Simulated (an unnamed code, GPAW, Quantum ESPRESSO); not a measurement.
# Monolayer T-SnO2: surface electronic structure, part 5 of 7

Wanted: the bands by layer, the work function or ionisation potential, and valence spectra of monolayer T-SnO2. Spin–orbit coupling is left out of the bands unless a step names it.

unnamed code, Quantum ESPRESSO 7.5 and GPAW 26.7.0; DFT, LDA, plane-wave PAW, default files, scalar-relativistic (the session's first sound run).

So far. Step 4 (Bands by layer): The largest force component on a free atom is 0.019 eV/Å, so the atoms are at rest for these settings too.

## Step 7: Projected DOS and spectra

Level of this step: DFT, LDA, plane waves, ultrasoft GBRV pseudopotentials, scalar-relativistic (Quantum ESPRESSO).

projwfc.x splits the states by atom and shell, which the spectra need, since each shell has its own cross section.

projwfc.in

```
&projwfc
  prefix = 'pes'
  outdir = './tmp'
  filpdos = 'pes'
  ngauss = 0
  degauss = 0.00882
  DeltaE = 0.05
  Emin = -32.82
  Emax = 9.18
/
```

Command:

```
$ OMP_NUM_THREADS=1 mpirun -n 4 projwfc.x -in projwfc.in > projwfc.out
```

Output:

```text
[banner, memory and clock lines left out]
Program PROJWFC v.7.5 starts

          URL

     ./tmp/pes.save/

     IMPORTANT: XC functional enforced from input :
     Exchange-correlation= PZ
                           (   1   1   0   0   0   0   0)
     Any further DFT definition will be discarded
     Please, verify this is what you really want

     negative rho (up, down):  2.507E-04 0.000E+00

     Gaussian broadening (read from input): ngauss,degauss=   0    0.008820

     Calling projwave ....
     one sub-group per band group will be used

     linear algebra parallelized on   4 procs

  Problem Sizes
  natomwfc =           17
  nx       =            9
  nbnd     =           21
  nkstot   =           19
  npwx     =         1103
  nkb      =           44

     Atomic states used for projection
     (read from pseudopotential files):

     state #   1: atom   1 (O  ), wfc  1 (l=0 m= 1)
     state #   2: atom   1 (O  ), wfc  2 (l=1 m= 1)
     state #   3: atom   1 (O  ), wfc  2 (l=1 m= 2)
     state #   4: atom   1 (O  ), wfc  2 (l=1 m= 3)
     state #   5: atom   2 (Sn ), wfc  1 (l=2 m= 1)
     state #   6: atom   2 (Sn ), wfc  1 (l=2 m= 2)
     state #   7: atom   2 (Sn ), wfc  1 (l=2 m= 3)
     state #   8: atom   2 (Sn ), wfc  1 (l=2 m= 4)
     state #   9: atom   2 (Sn ), wfc  1 (l=2 m= 5)
     state #  10: atom   2 (Sn ), wfc  2 (l=0 m= 1)
     state #  11: atom   2 (Sn ), wfc  3 (l=1 m= 1)
     state #  12: atom   2 (Sn ), wfc  3 (l=1 m= 2)
     state #  13: atom   2 (Sn ), wfc  3 (l=1 m= 3)
     state #  14: atom   3 (O  ), wfc  1 (l=0 m= 1)
     state #  15: atom   3 (O  ), wfc  2 (l=1 m= 1)
     state #  16: atom   3 (O  ), wfc  2 (l=1 m= 2)
     state #  17: atom   3 (O  ), wfc  2 (l=1 m= 3)

 k =   0.0000000000  0.0000000000  0.0000000000
==== e(   1) =   -24.29867 eV ====
     psi = 0.791*[#   5]+0.062*[#  10]+0.061*[#   1]+0.061*[#  14]+0.012*[#   2]
          +0.012*[#  15]
    |psi|^2 = 0.999
==== e(   2) =   -24.00693 eV ====
     psi = 0.425*[#   8]+0.425*[#   9]+0.065*[#   6]+0.065*[#   7]+0.005*[#   3]
          +0.005*[#   4]+0.005*[#  16]+0.005*[#  17]
    |psi|^2 = 1.000
==== e(   3) =   -24.00693 eV ====
     psi = 0.425*[#   8]+0.425*[#   9]+0.065*[#   6]+0.065*[#   7]+0.005*[#   3]
          +0.005*[#   4]+0.005*[#  16]+0.005*[#  17]
    |psi|^2 = 1.000
==== e(   4) =   -23.72760 eV ====
     psi = 0.432*[#   6]+0.432*[#   7]+0.068*[#   8]+0.068*[#   9]
    |psi|^2 = 1.000
==== e(   5) =   -23.72760 eV ====
     psi = 0.432*[#   6]+0.432*[#   7]+0.068*[#   8]+0.068*[#   9]
    |psi|^2 = 1.000
==== e(   6) =   -22.32128 eV ====
     psi = 0.269*[#   1]+0.269*[#  14]+0.243*[#  10]+0.201*[#   5]+0.007*[#   2]
          +0.007*[#  15]
    |psi|^2 = 0.996
==== e(   7) =   -20.41618 eV ====
     psi = 0.406*[#   1]+0.406*[#  14]+0.182*[#  11]+0.001*[#   2]+0.001*[#  15]

    |psi|^2 = 0.998
==== e(   8) =    -7.98757 eV ====
     psi = 0.313*[#   2]+0.313*[#  15]+0.158*[#  10]+0.099*[#   1]+0.099*[#  14]
          +0.006*[#   5]
    |psi|^2 = 0.987
==== e(   9) =    -5.73931 eV ====
     psi = 0.230*[#   3]+0.230*[#   4]+0.230*[#  16]+0.230*[#  17]+0.036*[#  12]
          +0.036*[#  13]
    |psi|^2 = 0.993
==== e(  10) =    -5.73931 eV ====
     psi = 0.230*[#   3]+0.230*[#   4]+0.230*[#  16]+0.230*[#  17]+0.036*[#  12]
          +0.036*[#  13]
    |psi|^2 = 0.993
==== e(  11) =    -5.19544 eV ====
     psi = 0.452*[#   2]+0.452*[#  15]+0.079*[#  11]+0.003*[#   1]+0.003*[#  14]

    |psi|^2 = 0.987
==== e(  12) =    -5.18887 eV ====
     psi = 0.242*[#   3]+0.242*[#   4]+0.242*[#  16]+0.242*[#  17]+0.007*[#   8]
          +0.007*[#   9]+0.003*[#   6]+0.003*[#   7]
    |psi|^2 = 0.988
==== e(  13) =    -5.18887 eV ====
     psi = 0.242*[#   3]+0.242*[#   4]+0.242*[#  16]+0.242*[#  17]+0.007*[#   8]
          +0.007*[#   9]+0.003*[#   6]+0.003*[#   7]
    |psi|^2 = 0.988
==== e(  14) =    -1.56842 eV ====
     psi = 0.523*[#  10]+0.146*[#   2]+0.146*[#  15]+0.067*[#   1]+0.067*[#  14]
          +0.002*[#   5]
    |psi|^2 = 0.950
==== e(  15) =     1.43314 eV ====
     psi = 0.709*[#  11]+0.086*[#   1]+0.086*[#  14]+0.044*[#   2]+0.044*[#  15]

    |psi|^2 = 0.969
==== e(  16) =     3.73353 eV ====
     psi = 0.003*[#  10]+0.002*[#   2]+0.002*[#  15]
    |psi|^2 = 0.007
[...]
psi = 0.004*[#  10]+0.003*[#   2]+0.003*[#  15]
[...]
psi = 0.003*[#  11]
[...]
psi = 0.442*[#  12]+0.442*[#  13]+0.016*[#   3]+0.016*[#   4]+0.016*[#  16]
          +0.016*[#  17]
[...]
psi = 0.003*[#   2]+0.003*[#  15]+0.002*[#  10]
[...]
k =   0.0000000000  0.0962250448  0.0000000000
[...]
psi = 0.791*[#   5]+0.055*[#   1]+0.055*[#  14]+0.051*[#  10]+0.011*[#   2]
          +0.011*[#  15]+0.007*[#   8]+0.007*[#   9]+0.003*[#  12]+0.003*[#  13]
          +0.002*[#   6]+0.002*[#   7]
[...]
psi = 0.373*[#   8]+0.373*[#   9]+0.098*[#   6]+0.098*[#   7]+0.016*[#   5]
          +0.009*[#   1]+0.009*[#  14]+0.004*[#   3]+0.004*[#   4]+0.004*[#  16]
          +0.004*[#  17]+0.003*[#  11]
[...]
+0.005*[#   4]+0.005*[#  16]+0.005*[#  17]
[...]
+0.001*[#  14]
[...]
psi = 0.420*[#   6]+0.420*[#   7]+0.079*[#   8]+0.079*[#   9]
[...]
+0.011*[#  13]+0.007*[#   2]+0.007*[#  15]
[...]
+0.005*[#   8]+0.005*[#   9]+0.001*[#   2]+0.001*[#  15]
[...]
+0.019*[#   3]+0.019*[#   4]+0.019*[#  16]+0.019*[#  17]+0.005*[#   5]

[...]
+0.069*[#  15]+0.033*[#  12]+0.033*[#  13]+0.016*[#  11]+0.007*[#  10]
          +0.002*[#   8]+0.002*[#   9]+0.002*[#   1]+0.002*[#  14]
[...]
+0.042*[#  13]+0.001*[#   8]+0.001*[#   9]
[...]
+0.146*[#  15]+0.058*[#  11]+0.004*[#   1]+0.004*[#  14]+0.004*[#   8]
          +0.004*[#   9]+0.003*[#  10]+0.002*[#  12]+0.002*[#  13]+0.002*[#   6]
          +0.002*[#   7]
[...]
+0.005*[#   9]+0.003*[#   6]+0.003*[#   7]
[...]
+0.086*[#  17]+0.017*[#  11]+0.001*[#   8]+0.001*[#   9]
[...]
+0.017*[#   3]+0.017*[#   4]+0.017*[#  16]+0.017*[#  17]+0.010*[#  12]
          +0.010*[#  13]+0.001*[#   5]
[...]
+0.007*[#   3]+0.007*[#   4]+0.007*[#  16]+0.007*[#  17]
[...]
+0.001*[#   3]+0.001*[#   4]+0.001*[#  16]+0.001*[#  17]
[...]
psi = 0.002*[#  11]
[...]
+0.001*[#   6]+0.001*[#   7]
[...]
+0.020*[#  13]
[...]
+0.011*[#   2]+0.011*[#  15]
[...]
+0.004*[#   2]+0.004*[#  15]
[...]
+0.002*[#   2]+0.002*[#  15]
[...]
+0.004*[#   2]+0.004*[#  15]
[...]
psi = 0.005*[#  12]+0.005*[#  13]+0.004*[#   2]+0.004*[#  15]
[...]
k =   0.0000000000  0.3849001794  0.0000000000
[...]
+0.004*[#  15]
[...]
+0.001*[#  15]
[...]
psi = 0.385*[#   8]+0.385*[#   9]+0.114*[#   6]+0.114*[#   7]
[...]
+0.002*[#  12]+0.002*[#  13]+0.002*[#   6]+0.002*[#   7]
[...]
+0.014*[#  17]+0.003*[#  10]+0.001*[#   8]+0.001*[#   9]
[...]
+0.007*[#  13]
[...]
k =   0.0000000000  0.4811252242  0.0000000000
[...]
psi = 0.440*[#   8]+0.440*[#   9]+0.060*[#   6]+0.060*[#   7]
[...]
+0.011*[#  17]+0.004*[#  10]+0.002*[#   8]+0.002*[#   9]
[...]
+0.007*[#  12]+0.007*[#  13]+0.002*[#   2]+0.002*[#  15]
[...]
+0.002*[#  12]+0.002*[#  13]+0.001*[#   2]+0.001*[#  15]
[...]
k =   0.0000000000 -0.5773502691  0.0000000000
[...]
+0.001*[#   3]+0.001*[#   4]+0.001*[#  16]+0.001*[#  17]
[...]
psi = 0.452*[#   8]+0.452*[#   9]+0.048*[#   6]+0.048*[#   7]
[...]
+0.011*[#  17]+0.005*[#  10]+0.003*[#   8]+0.003*[#   9]
[...]
k =   0.0833333333  0.1443375673  0.0000000000
[...]
psi = 0.387*[#   6]+0.387*[#   7]+0.113*[#   8]+0.113*[#   9]
[...]
psi = 0.002*[#  11]
[...]
k =   0.0833333333  0.2405626121  0.0000000000
[...]
k =   0.0833333333  0.3367876569  0.0000000000
[...]
k =   0.0833333333  0.4330127018  0.0000000000
[...]
k =   0.0833333333  0.5292377466  0.0000000000
[...]
psi = 0.003*[#  11]+0.001*[#  12]+0.001*[#  13]
[...]
k =   0.1666666667  0.2886751345  0.0000000000
[...]
psi = 0.273*[#   6]+0.273*[#   7]+0.223*[#   8]+0.223*[#   9]
[...]
k =   0.1666666667  0.3849001794  0.0000000000
[...]
k =   0.1666666667  0.4811252242  0.0000000000
[...]
k =   0.1666666667  0.5773502691  0.0000000000
[...]
+0.002*[#   4]+0.002*[#  16]+0.002*[#  17]
[...]
+0.029*[#  14]+0.001*[#   6]+0.001*[#   7]
[...]
+0.005*[#  10]+0.002*[#   6]+0.002*[#   7]
[...]
+0.015*[#  13]+0.002*[#   6]+0.002*[#   7]
[...]
k =   0.2500000000  0.4330127018  0.0000000000
[...]
+0.020*[#   1]+0.020*[#  14]+0.008*[#   2]+0.008*[#  15]
[...]
+0.003*[#  10]+0.003*[#   6]+0.003*[#   7]
[...]
+0.009*[#  14]+0.002*[#   6]+0.002*[#   7]
[...]
+0.036*[#  12]+0.036*[#  13]+0.019*[#   1]+0.019*[#  14]
[...]
psi = 0.002*[#  12]+0.002*[#  13]+0.002*[#   2]+0.002*[#  15]
[...]
k =   0.2500000000  0.5292377466  0.0000000000
[...]
+0.001*[#  12]+0.001*[#  13]
[...]
+0.007*[#   1]+0.007*[#  14]+0.003*[#   2]+0.003*[#  15]
[...]
+0.022*[#  14]+0.002*[#   6]+0.002*[#   7]
[...]
+0.004*[#  11]+0.003*[#   6]+0.003*[#   7]+0.002*[#  10]
[...]
+0.010*[#  14]+0.001*[#   6]+0.001*[#   7]
[...]
+0.001*[#   1]+0.001*[#  14]
[...]
+0.001*[#   1]+0.001*[#  14]
[...]
+0.002*[#   2]+0.002*[#  15]+0.002*[#   1]+0.002*[#  14]
[...]
+0.020*[#  15]
[...]
+0.024*[#  14]
[...]
+0.018*[#  14]
[...]
+0.002*[#   1]+0.002*[#  14]
[...]
+0.001*[#  14]
[...]
+0.002*[#  16]+0.002*[#  17]+0.001*[#   2]+0.001*[#  15]
[...]
psi = 0.002*[#  12]+0.002*[#  13]+0.002*[#  11]
[...]
k =   0.3333333333  0.5773502691  0.0000000000
[...]
+0.002*[#  13]
[...]
+0.002*[#  13]
[...]
psi = 1.000*[#   5]
[...]
+0.046*[#   9]+0.032*[#   6]+0.032*[#   7]+0.002*[#   2]+0.002*[#  15]
          +0.002*[#   3]+0.002*[#   4]+0.002*[#  16]+0.002*[#  17]
[...]
+0.046*[#   9]+0.032*[#   6]+0.032*[#   7]+0.002*[#   2]+0.002*[#  15]
          +0.002*[#   3]+0.002*[#   4]+0.002*[#  16]+0.002*[#  17]
[...]
+0.099*[#  15]+0.095*[#  12]+0.095*[#  13]+0.037*[#   1]+0.037*[#  14]
          +0.004*[#   6]+0.004*[#   7]
[...]
+0.099*[#  15]+0.095*[#  12]+0.095*[#  13]+0.037*[#   1]+0.037*[#  14]
          +0.004*[#   6]+0.004*[#   7]
[...]
psi = 0.350*[#   2]+0.350*[#  15]+0.070*[#   3]+0.070*[#   4]+0.070*[#  16]
          +0.070*[#  17]+0.002*[#   6]+0.002*[#   7]+0.002*[#   8]+0.002*[#   9]
          +0.002*[#   1]+0.002*[#  14]
[...]
psi = 0.350*[#   2]+0.350*[#  15]+0.070*[#   3]+0.070*[#   4]+0.070*[#  16]
          +0.070*[#  17]+0.002*[#   6]+0.002*[#   7]+0.002*[#   8]+0.002*[#   9]
          +0.002*[#   1]+0.002*[#  14]
[...]
==== e(  14) =     2.24035 eV ====
     psi = 0.538*[#  10]+0.107*[#   3]+0.107*[#   4]+0.107*[#  16]+0.107*[#  17]

    |psi|^2 = 0.967
==== e(  15) =     5.58467 eV ====
     psi = 0.727*[#  11]+0.052*[#   3]+0.052*[#   4]+0.052*[#  16]+0.052*[#  17]

    |psi|^2 = 0.935
==== e(  16) =     6.17509 eV ====
     psi = 0.292*[#  12]+0.292*[#  13]+0.042*[#   3]+0.042*[#   4]+0.042*[#  16]
          +0.042*[#  17]+0.038*[#   2]+0.038*[#  15]+0.037*[#   1]+0.037*[#  14]

    |psi|^2 = 0.902
==== e(  17) =     6.17509 eV ====
     psi = 0.292*[#  12]+0.292*[#  13]+0.042*[#   3]+0.042*[#   4]+0.042*[#  16]
          +0.042*[#  17]+0.038*[#   2]+0.038*[#  15]+0.037*[#   1]+0.037*[#  14]

    |psi|^2 = 0.902
==== e(  18) =     8.30412 eV ====

    |psi|^2 = 0.002
==== e(  19) =     8.50748 eV ====
     psi = 0.007*[#  12]+0.007*[#  13]+0.003*[#   2]+0.003*[#  15]+0.002*[#   1]
          +0.002*[#  14]
    |psi|^2 = 0.025
==== e(  20) =     8.50749 eV ====
     psi = 0.007*[#  12]+0.007*[#  13]+0.003*[#   2]+0.003*[#  15]+0.002*[#   1]
          +0.002*[#  14]
    |psi|^2 = 0.025
==== e(  21) =    10.37397 eV ====

    |psi|^2 = 0.001

Lowdin Charges:

     Atom #   1: total charge =   6.7409, s =  1.7705,
     Atom #   1: total charge =   6.7409, p =  4.9704, pz=  1.7863, px=  1.5920, py=  1.5920,
     Atom #   1: total charge =   6.7409, d =  0.0000, dz2=  0.0000, dxz=  0.0000, dyz=  0.0000, dx2-y2=  0.0000, dxy=  0.0000,
     Atom #   2: total charge =  12.3973, s =  0.8980,
     Atom #   2: total charge =  12.3973, p =  1.5037, pz=  0.4757, px=  0.5140, py=  0.5140,
     Atom #   2: total charge =  12.3973, d =  9.9956, dz2=  1.9992, dxz=  1.9990, dyz=  1.9990, dx2-y2=  1.9992, dxy=  1.9992,
     Atom #   3: total charge =   6.7409, s =  1.7705,
     Atom #   3: total charge =   6.7409, p =  4.9704, pz=  1.7863, px=  1.5920, py=  1.5920,
     Atom #   3: total charge =   6.7409, d =  0.0000, dz2=  0.0000, dxz=  0.0000, dyz=  0.0000, dx2-y2=  0.0000, dxy=  0.0000,
     Spilling Parameter:   0.0047
```

Numbers from this step:

| Item | Value |
| --- | --- |
| gap from the DOS mesh | 2.937 eV |
| share of occupied states in no projected shell | 0.0042 of the occupied states in the window |

[end of part 5 of 7]

[Logs are printed without paths, hosts, clocks, repeated set-up lines and the standing remarks that a program may print on its own settings, such as how far it seeks lower states.]

[Hosts, paths, dates, database ids (printed as entryN), source tags and the programs' standing remarks are cut or masked in the printed files.]

[Maps of the electrostatic potential energy from the unnamed code leave out the sawtooth potential of an applied field or a dipole correction, so their vacuum need not be flat; work functions include it.]
